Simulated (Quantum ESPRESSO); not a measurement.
Consider Ge (P6_3/mmc).

```xyz
4
Lattice="3.9976 0.0000 0.0000 -1.9988 3.4620 0.0000 0.0000 0.0000 6.5994" Properties=species:S:1:pos:R:3 pbc="T T T"
Ge    0.0000    2.3080    6.1843
Ge    1.9988    1.1540    2.8846
Ge    0.0000    2.3080    3.7148
Ge    1.9988    1.1540    0.4151
```

Absorber: atom 1, with 3 Ge at 2.45 Å and 1 Ge at 2.47 Å (tetrahedral, site symmetry 3m). Method: Quantum ESPRESSO XSpectra, PBEsol, excited-electron core hole (neutral cell), 12-atom cell with 6.9 Å between holes, 4×4×4 k points, dipole transitions, Lorentzian half width 0.98 eV up to 4 eV, rising linearly to 1.75 eV at 25 eV (not a setting of the program: the run's 0.4 eV curve was folded afterwards with a further Lorentzian).

This is not the structure that Ge takes at ambient pressure and room temperature (diamond type); it is a model or a phase of other conditions.

Q: Where do the maxima of the Ge K edge fall?

Main maxima up to 30 eV above the zero (height): 2.8 eV (1.40) and 20.4 eV (0.81). A K edge sees empty p states on the absorber. 

The Ge K spectrum (energy from the energy zero of the input (xe0, at the border of filled and empty states); intensity scaled to a mean of 1 over the first 20 eV; folded afterwards to Lorentzian half width 0.98 eV up to 4 eV, rising linearly to 1.75 eV at 25 eV; the points at xe0, where the cut of filled states can leave a spike, are interpolated; polarised curves are means over the symmetry-equivalent atoms):

```csv
E (eV),isotropic,ε ⊥ c,ε ∥ c
-2.0,0.19,0.18,0.19
-1.0,0.32,0.31,0.33
0.0,0.65,0.63,0.68
1.0,1.04,1.02,1.08
2.0,1.27,1.24,1.32
3.0,1.39,1.39,1.40
4.0,1.30,1.32,1.26
5.0,1.20,1.20,1.19
6.0,1.16,1.17,1.14
7.0,1.18,1.18,1.17
8.0,1.14,1.13,1.15
9.0,1.10,1.09,1.12
10.0,1.03,0.99,1.10
11.0,0.99,0.96,1.05
12.0,0.95,0.97,0.91
13.0,0.83,0.87,0.76
14.0,0.75,0.77,0.72
15.0,0.75,0.76,0.73
16.0,0.77,0.77,0.77
17.0,0.79,0.79,0.80
18.0,0.80,0.80,0.80
19.0,0.80,0.79,0.80
20.0,0.81,0.81,0.81
21.0,0.81,0.81,0.82
22.0,0.80,0.79,0.81
23.0,0.80,0.80,0.80
24.0,0.80,0.80,0.79
25.0,0.81,0.81,0.80
26.0,0.81,0.81,0.82
27.0,0.80,0.80,0.78
28.0,0.78,0.79,0.76
29.0,0.77,0.78,0.76
30.0,0.76,0.75,0.77
31.0,0.73,0.72,0.76
32.0,0.72,0.71,0.73
```

The unit cell's mesh shows no gap over 0.35 eV. That is right for a metallic compound; for a small-gap or correlated insulator it would be the fault of the functional or of the assumed magnetic order, and the hole would be screened too well. The structure is a computed Materials Project entry and may be a hypothetical form.

Measured cost of the runs behind these results (PBEsol, Ge, cutoff 40 Ry), all on 4 MPI ranks of Arm Neoverse V1, shared host:

| program | run | atoms | k-mesh | core hole | wall time |
| --- | --- | --- | --- | --- | --- |
| Quantum ESPRESSO's pw.x | SCF | 4 | 8×8×4 | – | 4.9 s |
| Quantum ESPRESSO's pw.x | SCF | 12 | 5×5×5 | XCH | 35 s |
| Quantum ESPRESSO's xspectra.x | absorption spectrum | 12 | 4×4×4 | XCH | 2 min |

Each time is that of one step. Some steps read the files of earlier runs, which need not all be listed here.

[Banner, clock and machine lines of the logs are left out without a mark of their own.]

[Logs are printed without paths, hosts, clocks, repeated set-up lines and the standing remarks that a program may print on its own settings, such as how far it seeks lower states.]

[Hosts, paths, dates, database ids (printed as entryN), source tags and the programs' standing remarks are cut or masked in the printed files.]

[Lists of maxima count a maximum above −3 eV only where it reaches 4 % of the highest in the window and stands out from its surroundings by 2 % of it (1.5 % where it reaches 55 %); shoulders and weaker maxima are passed over, and of the rest the first, up to two pre-edge ones and the few strongest are named.]

[This study's Quantum ESPRESSO runs used version 7.5.]
